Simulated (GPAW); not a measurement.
An input for GPAW 26.7.0 (KI (Fm-3m)):

```python
import json
import numpy as np
from gpaw.mpi import world
from gpaw.response.g0w0 import G0W0

gw = G0W0('full.gpw',
    filename='gw',
    kpts=[0],
    bands=(6, 10),
    ecut=105,
    nbands=215,
    integrate_gamma='WS',
    ppa=True,
    xc='rALDA',
    fxc_mode='GWG')
gw.calculate()
res = {mode: {k: v for k, v in r.items() if k != 'sigma_eskwn'}
       for mode, r in gw.all_results.items()}

if world.rank == 0:
    with open('result.json', 'w') as f:
        json.dump(res, f, default=lambda x: x.tolist())
```

```sh
mpirun -n 4 gpaw python run.py
```

The stored states that it reads are on a 4×4×4 mesh. The structure is cubic, space group Fm-3m (No. 225). Conventional cell: a = 7.066 Å, b = 7.066 Å, c = 7.066 Å, α = 90.00°, β = 90.00°, γ = 90.00°. K has 6 I at 3.53 Å nearest. Nearest to I lie 6 K at 3.53 Å. Farther neighbours and most contacts between anions are not listed.

Question: How long will it take on 4 MPI ranks of Arm Neoverse V1, shared host, and how much memory?

It took 3.7 min; on shared hardware allow 1.8 min to 7.3 min. Peak host memory was 4.2 GiB.

The screening grows as filled bands × empty bands × pairs of k points, times the square of the screening basis for the matrix.

[Paths, hosts, dates, memory and timing lines, banners, echoed tables and standing remarks are left out of the program output.]

[Logs are printed without paths, hosts, clocks, repeated set-up lines and the standing remarks that a program may print on its own settings, such as how far it seeks lower states.]

[Runs of the session that timed out or met a known fault of the program may be left out.]

[Hosts, paths, dates, database ids (printed as entryN), source tags and the programs' standing remarks are cut or masked in the printed files.]
